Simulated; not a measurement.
# How well the gap of KI (Fm-3m) can be computed

Wanted: the gap of KI (Fm-3m) by functionals, hybrids and G0W0, carried to the basis limit, with what remains uncertain.

Program: an electronic-structure code. Level of theory: density functionals, hybrids, G0W0, plane waves, PAW. Results are calculated unless marked as measured.

## Step 1: The structure

It takes space group Fm-3m (No. 225, cubic). The conventional cell has a = 7.066 Å, b = 7.066 Å, c = 7.066 Å, α = 90.00°, β = 90.00°, γ = 90.00°. K has 6 I at 3.53 Å nearest. Nearest to I lie 6 K at 3.53 Å. Farther neighbours and most contacts between anions are not listed.

The cell and positions come from the Crystallography Open Database and are kept as given unless a step says otherwise. Spin-orbit coupling is left out unless a step names it. The default PAW set here is soft_2. Its files were made with PBE.

## Step 2: PBE bands

Levels along a band path, at the cheap level, show where the edges lie and whether the meshes to come will hold them.

This step: DFT, PBE, plane waves, PAW.

The input, input.yaml:

```yaml
crystal:
  lattice:
    - [0.0, 3.532775, 3.532775]
    - [3.532775, 0.0, 3.532775]
    - [3.532775, 3.532775, 0.0]
  atoms:
    - { symbol: K, position: [0.0, 0.0, 0.0] }
    - { symbol: I, position: [0.5, 0.5, 0.5] }
kpoints:
  mp_grid: { grid: [6, 6, 6] }
  band_path:
    path:
      - [[0.0, 0.0, 0.0], [0.5, 0.0, 0.5], [0.625, 0.25, 0.625]]
      - [[0.375, 0.375, 0.75], [0.0, 0.0, 0.0], [0.5, 0.5, 0.5], [0.5, 0.25, 0.75], [0.5, 0.0, 0.5]]
    npoints: 10
hamiltonian:
  xc: pbe
scf:
  occupations: { method: fermi_dirac, width: 0.02 }
  n_extra_bands: 4
output:
  eigenvalues: true
  write_density: true
  write_potential: true
  elf: true
  volumetric_format: npy
```

On the command line:

```sh
dft run input.yaml --threads 3 --pin off --max-ram 92160MiB --backend cuda --events-out ev --progress --plain --runs-dir out --devices 1 --max-vram 13GiB
```

Numbers of over 12 decimals in the logs are rounded to 6 here.

What it wrote:

```text
scf.n_extra_bands = 4 over 13 filled bands (N_el = 26.0): the run solves 17 bands
GPUs: using 1 of 1 available (devices: 1).
Engine: dft, x86_64-unknown-linux-gnu
Pseudopotentials: kind: paw
Pseudopotential: K, paw, valence charge 9, recommended cutoff 420 eV (normal), K.paw
Pseudopotential: I, paw, valence charge 17, recommended cutoff 420 eV (normal), I.paw
Functional definition: PBE
  parameter kappa = 0.804
  parameter beta = 0.066725
  exchange = pbe_x(kappa = kappa, mu = beta*pi^2/3)
  correlation = pbe_c(beta = beta)
device memory: the entry about to start is reckoned to put 1.0 GiB on a device that reports 48.7 GiB free (of which the cap on the GPU budget leaves the run 13.0 GiB)
GPU FFT provider: cuFFT
GPU libraries: cuBLAS 13.8.2, cuFFT 12.4.0, cuSOLVER 12.3.4
Crystal: 2 atoms, lattice volume = 88.182 Å³
Basis set: ecut = 420 eV, 1759 PW (Γ)
Bands: 17, of which v1, the nominal top of the filled ones, is band 13 counted from 1 (12 counted from 0)
Symmetry: 48 space group operations
Space group: Fm-3m (ITA 225), of the structure as read, at distance tolerance 4.5e-5 Å
k-points: 16 of 216
Non-local potential: K, projectors of the file, l = 0: 3, l = 1: 2, l = 2: 2
Non-local potential: I, projectors of the file, l = 0: 2, l = 1: 2, l = 2: 2, l = 3: 2
PAW form: soft (Blöchl's): semilocal exchange-correlation on the pseudo side does not see the compensation charge
PAW one-centre angular grid: K, 110 points (default); XC on 64 Gauss nodes
PAW one-centre angular grid: I, 590 points (default); XC on 64 Gauss nodes
Initial density: superposition of atomic densities (neutral atoms: chi_scale 0, normalization atom), corrected by the library's trained network
Initial wavefunctions: pseudopotential atomic-orbital guess
GPU buffer pool allocated for 46656 grid points (all kernels)
GPU transforms: local potential and band sums: pruned to the plane-wave sphere, on 36×36×36
Functional: x = pbe(κ = 0.804, μ = 0.219515), c = pbe(β = 0.066725)
SCF iter   1: F=—  HF=-9053.690784 eV  |F-HF|=—  |Δ(HF+E_count)|=         —  Δρ=2.73e-4  dr2=3.91e-5  ethr=1.77e-3  ⟨swp⟩=7.8  Hψ=1685  notcnv=0
preconditioner: auto → none  [insulator: Δε(μ)=3.960 eV  Ē_g=13.748 eV  σ=0.020 eV  W_gap=1.00  n_scr=14 (ndim 8)  ℏωp=14.8 eV  f_vac=0.139  D(μ)=0.00/eV (n_scr^D=0)  ε∞_Penn≈2.2]
SCF iter   2: F=—  HF=-9053.689987 eV  |F-HF|=—  |Δ(HF+E_count)|=   7.97e-4  Δρ=2.95e-4  dr2=1.23e-4  ethr=1.50e-7  ⟨swp⟩=3.6  Hψ=885  notcnv=0
SCF iter   3: F=—  HF=-9053.689941 eV  |F-HF|=—  |Δ(HF+E_count)|=   4.59e-5  Δρ=1.40e-4  dr2=2.26e-5  ethr=1.50e-7  ⟨swp⟩=2.0  Hψ=480  notcnv=0
SCF iter   4: F=—  HF=-9053.689942 eV  |F-HF|=—  |Δ(HF+E_count)|=   1.02e-6  Δρ=3.72e-5  dr2=1.63e-6  ethr=8.68e-8  ⟨swp⟩=2.0  Hψ=480  notcnv=0
iter 5 did not close the SCF: its close was put off for the readings that it lacked (scf_convergence_deferred on its scf_iter line)
SCF iter   5: F=-9053.689942 eV  HF=-9053.689942 eV  |F-HF|=1.23e-8  |Δ(HF+E_count)|=   5.03e-7  Δρ=4.61e-6  dr2=1.58e-8  ethr=6.29e-9  ⟨swp⟩=2.0  Hψ=480  notcnv=0
SCF iter   6: F=-9053.689942 eV  HF=-9053.689942 eV  |F-HF|=1.26e-10  |Δ(HF+E_count)|=   8.89e-8  Δρ=6.54e-7  dr2=2.73e-10  ethr=6.09e-11  ⟨swp⟩=3.2  Hψ=1077  notcnv=0
SCF 1 converged in 6 iterations: F = -9053.689942 eV  dr2 = 2.73e-10
[...]
device memory: the entry about to start is reckoned to put 1.4 GiB on a device that reports 49.2 GiB free (of which the cap on the GPU budget leaves the run 13.0 GiB)
NSCF: frozen V_eff on 62 k-points, pencils in batches of 32, up to order 76
SCF converged after 6 iterations
Free energy (F): -9053.689942 eV
Harris-Foulkes:  -9053.689942 eV  (|F-HF|=1.26e-10)
Internal energy: -9053.689942 eV  (E = F + TS)
E sigma→0 (E₀):  -9053.689942 eV
Fermi energy:    4.261863 eV
--- Per-component energies (eV) ---
  E_band       = -521.547435
  E_kinetic    = 443.092391
  E_local      = -2830.524021  (includes V_loc(G=0)·N_el)
  E_nonlocal   = -77.391619
  E_hartree    = 1342.092039
  E_xc         = -263.476210
  E_vxc        = -293.790781  (∫ρ·V_xc dr)
  E_paw        = -5599.050159  (= ΣΔE_a)
  E_vpaw       = -447.117531  (= ΣTr[D̂ρ^β])
  E_aug_tail   = -0.000007  (compensation charges beyond the density's cutoff)
  E_ewald      = -2068.432357
  E_smearing   = -0.000000  (= −TS)
  E_closure    = 0.000000  (closes the sum)
  Σ components = -9053.689942   (vs F -9053.689942, Δ=0.00e0)
--- Band table (eV; the first three rows and the last of 16) ---
  k-point 0: bands = [... 9 lower, -8.2351, 2.2667, 2.2667, 2.2667, 6.2336, 8.7736, 8.7736, 8.7736]
  k-point 1: bands = [... 9 lower, -8.1626, 1.8495, 2.1763, 2.1763, 6.8564, 8.6929, 9.0642, 9.0642]
  k-point 2: bands = [... 9 lower, -8.0244, 1.2130, 2.0088, 2.0088, 7.6207, 9.2921, 9.7694, 9.7694]
  k-point 15: bands = [... 9 lower, -8.0482, 1.3977, 1.7059, 1.7239, 7.9401, 8.6670, 9.6795, 10.5848]
```

It took 8 s on 1 × NVIDIA H100 80GB HBM3 (shared by 6 runs) with 3 threads of AMD EPYC 7R13 (Zen 3), shared host; peak memory 0.9 GiB; 5.4 s of CPU time.

In the SCF lines HF is the Harris–Foulkes energy and dr2 the Hartree energy of the density residual, in eV; the loop may stop once dr2 is under the threshold and the program's other checks hold. Hψ counts applications of the Hamiltonian.

This step gave:

* filled bands: 13
* gap: 3.967 eV
* valence top at: Γ
* conduction bottom at: Γ
* least direct gap: 3.967 eV

The gap is direct, at Γ.

The electronic bands at the labelled points (eV, zero at the top of the highest nominally filled band):

```
    point  band 10  band 11  band 12  band 13  band 14  band 15  band 16  band 17
        Γ   -10.50     0.00     0.00     0.00     3.97     6.51     6.51     6.51
  halfway   -10.37    -0.78    -0.20    -0.20     5.30     5.53     7.61     7.89
        X   -10.36    -1.00    -0.37    -0.37     4.94     5.77     8.10     8.70
  halfway   -10.34    -0.96    -0.49    -0.37     5.14     6.01     8.21     8.34
        U   -10.30    -0.85    -0.75    -0.38     5.62     6.64     7.62     8.28
jump to K   -10.30    -0.85    -0.75    -0.38     5.62     6.64     7.62     8.28
  halfway   -10.33    -0.87    -0.30    -0.24     5.55     6.29     7.21     7.41
        Γ   -10.50     0.00     0.00     0.00     3.97     6.51     6.51     6.51
  halfway   -10.36    -0.76    -0.18    -0.18     5.06     6.58     7.12     7.12
        L   -10.22    -1.32    -0.34    -0.34     5.53     7.71     8.16     8.16
  halfway   -10.26    -1.10    -0.54    -0.39     6.04     6.85     7.39     8.27
        W   -10.30    -0.73    -0.73    -0.60     6.47     6.47     6.65     8.19
  halfway   -10.33    -0.92    -0.49    -0.48     5.37     6.18     7.89     8.32
        X   -10.36    -1.00    -0.37    -0.37     4.94     5.77     8.10     8.70
```

The electronic bands as a text plot (rows in eV, shown from -8.0 to 6.5 only):

```
    6.2 |++++          +++ +++++++++++++++++          +++++++++
    5.6 |    ++++++++++ +++     +             ++++++++      ++ ++
    5.0 |    +++ +++++++         +++       +++                +++
    4.4 |  ++                       +    ++
    3.8 |++                          ++++
    3.2 |
    2.6 |
    2.0 |
    1.4 |
    0.8 |
    0.2 |****                     **********
   -0.4 |  **************************    ************************
   -1.0 |      ******************           ************** ******
   -1.7 |
   -2.3 |
   -2.9 |
   -3.5 |
   -4.1 |
   -4.7 |
   -5.3 |
   -5.9 |
   -6.5 |
   -7.1 |
   -7.7 |
         Γ           X  U|K            Γ         L        W     X
```

Valence density in the ac plane of the conventional cell at fractional y = 0.000, with atoms of K and I within 0.2 Å of it. It is the smooth field of the valence electrons, not physical close to the nuclei.

Ten steps, logarithmic in the rise over the least value, from '_' (0 e/Å³) to '@' (17 e/Å³), each cell a mean:
```
****==..____..--**@@@@##==::..____::++**
++==::______..::==****++--::..____..--++
--::..________..::------::..________..::
________________....::....______________
________________________________________
....________________________________....
::::..____________......__________..::::
==--::..______..::====--..______..::--==
%%**--::..____::==****++--..____..--++##
@@%%==::..____--++**##**==..____::--**@@
@@##==::..____::++******==..____..--**@@
**++--::..____..--++++==::______..::==**
----::..________..::--::..________..::--
::....______________________________....
________________________________________
________________........________________
....__________..::::::::..____________..
==--..______..::--====--::..______..::==
**++--..____..--++##%%**--::..____::==**
##**==..____::--**@@@@%%==::..____--++**
```
Columns run along a (7.1 Å), rows up along c (7.1 Å), edges of the conventional cell, whose origin can differ from the input's. Atoms in or near the plane, at fractional coordinates: K at (0.00, 0.00), K at (0.50, 0.50), I at (0.50, 0.00), I at (0.00, 0.50).

ELF in the ac plane of the conventional cell at fractional y = 0.000, with atoms of K and I within 0.2 Å of it. It is the smooth field of the valence electrons, not physical close to the nuclei.

Values, 11 rows by 16 columns, each cell a mean:
```
0.81 0.84 0.47 0.07 0.48 0.75 0.61 0.39 0.35 0.54 0.72 0.66 0.15 0.25 0.77 0.83
0.51 0.36 0.10 0.04 0.32 0.68 0.74 0.71 0.70 0.74 0.74 0.49 0.09 0.05 0.27 0.47
0.25 0.23 0.17 0.06 0.07 0.23 0.36 0.41 0.41 0.39 0.29 0.10 0.04 0.12 0.21 0.25
0.72 0.74 0.68 0.40 0.08 0.03 0.14 0.29 0.33 0.21 0.06 0.03 0.25 0.61 0.74 0.73
0.43 0.59 0.73 0.65 0.15 0.19 0.70 0.84 0.83 0.79 0.40 0.07 0.46 0.76 0.65 0.48
0.28 0.45 0.70 0.68 0.16 0.31 0.82 0.78 0.71 0.85 0.57 0.09 0.49 0.74 0.57 0.28
0.54 0.65 0.75 0.62 0.13 0.14 0.57 0.78 0.81 0.70 0.28 0.05 0.43 0.75 0.69 0.57
0.69 0.68 0.58 0.29 0.05 0.03 0.08 0.16 0.17 0.11 0.04 0.03 0.17 0.49 0.66 0.69
0.15 0.12 0.07 0.03 0.10 0.36 0.54 0.58 0.59 0.56 0.45 0.20 0.04 0.06 0.10 0.14
0.69 0.55 0.20 0.05 0.38 0.74 0.73 0.65 0.63 0.70 0.75 0.57 0.12 0.08 0.42 0.66
0.74 0.85 0.54 0.08 0.49 0.75 0.59 0.33 0.31 0.48 0.70 0.67 0.16 0.29 0.81 0.81
```
Columns run along a (7.1 Å), rows up along c (7.1 Å), edges of the conventional cell, whose origin can differ from the input's. Atoms in or near the plane, at fractional coordinates: K at (0.00, 0.00), K at (0.50, 0.50), I at (0.50, 0.00), I at (0.00, 0.50).

## Step 3: LDA

A second semilocal functional shows how much of the gap hangs on that choice alone.

This step: DFT, LDA, plane waves, PAW.

The input, input.yaml:

```yaml
crystal:
  lattice:
    - [0.0, 3.532775, 3.532775]
    - [3.532775, 0.0, 3.532775]
    - [3.532775, 3.532775, 0.0]
  atoms:
    - { symbol: K, position: [0.0, 0.0, 0.0] }
    - { symbol: I, position: [0.5, 0.5, 0.5] }
kpoints:
  mp_grid: { grid: [6, 6, 6] }
  band_path:
    path:
      - [0.0, 0.0, 0.0]
      - [0.5, 0.0, 0.5]
      - [0.625, 0.25, 0.625]
      - [0.375, 0.375, 0.75]
      - [0.5, 0.5, 0.5]
      - [0.5, 0.25, 0.75]
    npoints: 1
hamiltonian:
  xc: lda
scf:
  occupations: { method: fixed }
  n_extra_bands: 4
output:
  eigenvalues: true
```

What it wrote:

```text
[...]
GPUs: using 1 of 1 available (devices: 1).
[...]
GPU FFT provider: cuFFT
GPU libraries: cuBLAS 13.8.2, cuFFT 12.4.0, cuSOLVER 12.3.4
Crystal: 2 atoms, lattice volume = 88.182 Å³
Basis set: ecut = 420 eV, 1759 PW (Γ)
Bands: 17, of which v1, the nominal top of the filled ones, is band 13 counted from 1 (12 counted from 0)
Symmetry: 48 space group operations
[...]
k-points: 16 of 216
[...]
E sigma→0 (E₀):  -8855.056220 eV
Fermi energy:    1.998467 eV
[...]
--- Band table (eV; the first three rows and the last of 16) ---
  k-point 0: bands = [... 9 lower, -8.6175, 1.9985, 1.9985, 1.9985, 5.6045, 8.3002, 8.3002, 8.3002]
  k-point 1: bands = [... 9 lower, -8.5367, 1.5502, 1.9036, 1.9036, 6.2538, 8.2040, 8.5930, 8.5930]
  k-point 2: bands = [... 9 lower, -8.3866, 0.8867, 1.7284, 1.7284, 7.0579, 8.7667, 9.3059, 9.3059]
  k-point 15: bands = [... 9 lower, -8.4233, 1.0927, 1.4134, 1.4294, 7.4398, 8.1324, 9.1719, 10.0692]
[key lines of the parts left out:]
SCF converged after 6 iterations
Free energy (F): -8855.056220 eV
```

The job ended after 6.5 s (1 × NVIDIA H100 80GB HBM3 (shared by 6 runs) with 3 threads; peak memory 0.87 GiB; 4.1 s of CPU time).

Numbers from this step:

```
gap                  : 3.606 eV
valence top at       : Γ
conduction bottom at : Γ
least direct gap     : 3.606 eV
```

The gap stands −0.36 eV against PBE.

## Step 4: PBE+SOC

Spin-orbit coupling can split or shift the edges; a non-collinear run measures by how much.

This step: DFT, PBE with spin-orbit coupling, plane waves, PAW.

input.yaml: that of step 3 with these lines changed.

```diff
@@ -20,7 +20,14 @@
 hamiltonian:
-  xc: lda
+  xc: pbe
 scf:
   occupations: { method: fixed }
-  n_extra_bands: 4
+  n_extra_bands: 8
+magnetization:
+  noncollinear: true
+  spin_orbit: true
 output:
   eigenvalues: true
+  write_density: true
+  write_potential: true
+  elf: true
+  volumetric_format: npy
```

What it wrote:

```text
[...]
GPUs: using 1 of 1 available (devices: 1).
[...]
non-collinear run that drives no moment, with spin-orbit: no starting moment large enough to seed its density (crystal.atoms[].spin), no starting occupations that ask for one, no magnetisation constraint and no magnetic field, so the semilocal B_xc is pinned to zero
[...]
GPU FFT provider: cuFFT
[...]
k-point 0: bands = [... 22 lower, 2.5862, 2.5862, 2.5862, 2.5862, 6.2326, 6.2326, 8.7666, 8.7666, ... 4 higher]
  k-point 1: bands = [... 22 lower, 2.2676, 2.2676, 2.4875, 2.4875, 6.8568, 6.8568, 8.6893, 8.6893, ... 4 higher]
  k-point 2: bands = [... 22 lower, 1.8904, 1.8904, 2.3060, 2.3060, 7.6186, 7.6186, 9.2805, 9.2805, ... 4 higher]
  k-point 15: bands = [... 22 lower, 1.7781, 1.7781, 1.9873, 1.9873, 7.9342, 7.9342, 8.6643, 8.6643, ... 4 higher]
[key lines of the parts left out:]
SCF converged after 7 iterations
Magnetization: |M| = 0.0000 μB,  M = (+0.0000, +0.0000, +0.0000) μB
Free energy (F): -9056.746622 eV
Fermi energy:    2.586199 eV
```

The job ended after 8.8 s (1 × NVIDIA H100 80GB HBM3 (shared by 6 runs) with 3 threads; peak memory 0.99 GiB).

Numbers from this step:

* gap: 3.646 eV
* valence top at: Γ
* conduction bottom at: Γ
* least direct gap: 3.646 eV

The gap stands −0.32 eV against PBE.

## Step 5: r2SCAN

The meta-GGA depends on the orbitals through the kinetic-energy density, which usually opens the gap somewhat.

This step: DFT, r2SCAN, plane waves, PAW.

input.yaml: that of step 4 with these lines changed.

```diff
@@ -20,9 +20,6 @@
 hamiltonian:
-  xc: pbe
+  xc: r2scan
 scf:
   occupations: { method: fixed }
-  n_extra_bands: 8
-magnetization:
-  noncollinear: true
-  spin_orbit: true
+  n_extra_bands: 4
 output:
```

What it wrote:

```text
[...]
GPUs: using 1 of 1 available (devices: 1).
[...]
GPU FFT provider: cuFFT
GPU libraries: cuBLAS 13.8.2, cuFFT 12.4.0, cuSOLVER 12.3.4
Crystal: 2 atoms, lattice volume = 88.182 Å³
Basis set: ecut = 500 eV, 2229 PW (Γ), exchange–correlation on 160×160×160 points (64 copies of the dense FFT grid, shifted against one another)
[...]
E sigma→0 (E₀):  -9073.920993 eV
Fermi energy:    1.925321 eV
[...]
--- Band table (eV; the first three rows and the last of 16) ---
  k-point 0: bands = [... 9 lower, -8.8811, 1.9253, 1.9253, 1.9253, 6.5361, 8.9868, 8.9868, 8.9868]
  k-point 1: bands = [... 9 lower, -8.8029, 1.5182, 1.8353, 1.8353, 7.1489, 8.8798, 9.2924, 9.2924]
  k-point 2: bands = [... 9 lower, -8.6542, 0.8769, 1.6676, 1.6676, 7.8284, 9.5524, 10.0346, 10.0346]
  k-point 15: bands = [... 9 lower, -8.6792, 1.0397, 1.3549, 1.3836, 8.0679, 9.0612, 9.8942, 11.0326]
[key lines of the parts left out:]
SCF converged after 6 iterations
Free energy (F): -9073.920993 eV
```

Wall time 9.2 s (1 × NVIDIA H100 80GB HBM3 (shared by 6 runs) with 3 threads); peak memory 1.1 GiB; 4.7 s of CPU time.

This step gave:

```yaml
gap: 4.611 eV
valence_top_at: Γ
conduction_bottom_at: Γ
least_direct_gap: 4.611 eV
```

The gap stands +0.64 eV against PBE.

## Step 6: HSE06

The screened hybrid is the usual rung above semilocal functionals: a quarter of exact exchange, cut off beyond a few ångström.

This step: DFT, HSE06, plane waves, PAW.

input.yaml, the sections that differ from step 5:

```yaml
kpoints:
  mp_grid: { grid: [4, 4, 4] }
  band_path:
    path:
      - [0.0, 0.0, 0.0]
      - [0.5, 0.0, 0.5]
      - [0.625, 0.25, 0.625]
      - [0.375, 0.375, 0.75]
      - [0.5, 0.5, 0.5]
      - [0.5, 0.25, 0.75]
    npoints: 1
hamiltonian:
  xc: hse06
output:
  eigenvalues: true
# crystal, scf: as in step 5
```

What it wrote:

```text
[...]
GPUs: using 1 of 1 available (devices: 1).
[...]
davidson cushion auto → on  (no smearing: the cushion is to keep the highest requested band from converging to the state above it; pin scf.eigensolver.cushion to override)
[...]
GPU FFT provider: cuFFT
GPU libraries: cuBLAS 13.8.2, cuFFT 12.4.0, cuSOLVER 12.3.4
Crystal: 2 atoms, lattice volume = 88.182 Å³
Basis set: ecut = 420 eV, 1759 PW (Γ)
[...]
Internal energy: -9059.425834 eV  (E = F + TS)
E sigma→0 (E₀):  -9059.425834 eV
Fermi energy:    1.550692 eV
[...]
--- Band table (eV; the first three rows and the last of 8) ---
  k-point 0: bands = [... 9 lower, -9.8259, 1.5507, 1.5507, 1.5507, 6.5163, 9.1919, 9.1919, 9.1919]
  k-point 1: bands = [... 9 lower, -9.6616, 0.7638, 1.3682, 1.3682, 7.6203, 9.2174, 9.8337, 9.8337]
  k-point 2: bands = [... 9 lower, -9.5064, 0.1575, 1.2006, 1.2006, 8.0447, 10.4561, 10.8020, 10.8020]
  k-point 7: bands = [... 9 lower, -9.5910, 0.7747, 0.7747, 0.9221, 9.0858, 9.0858, 9.3093, 11.0037]
[key lines of the parts left out:]
Free energy (F): -9059.425834 eV
```

Wall time 12 s (1 × NVIDIA H100 80GB HBM3 (shared by 6 runs) with 3 threads); peak memory 1 GiB; 14 s of CPU time.

This step gave:

* gap: 4.966 eV
* valence top at: Γ
* conduction bottom at: Γ
* least direct gap: 4.966 eV

The gap stands +1.00 eV against PBE.

(Continued in part 2 of 3.)

[Paths, hosts, dates, memory and timing lines, banners, echoed tables and standing remarks are left out of the program output.]

[Logs are printed without paths, hosts, clocks, repeated set-up lines and the standing remarks that a program may print on its own settings, such as how far it seeks lower states.]

[Runs of the session that timed out or met a known fault of the program may be left out.]

[Cells called generated may have been cut or substituted from an entry of the Crystallography Open Database or the Materials Project.]

[Hosts, paths, dates, database ids (printed as entryN), source tags and the programs' standing remarks are cut or masked in the printed files.]
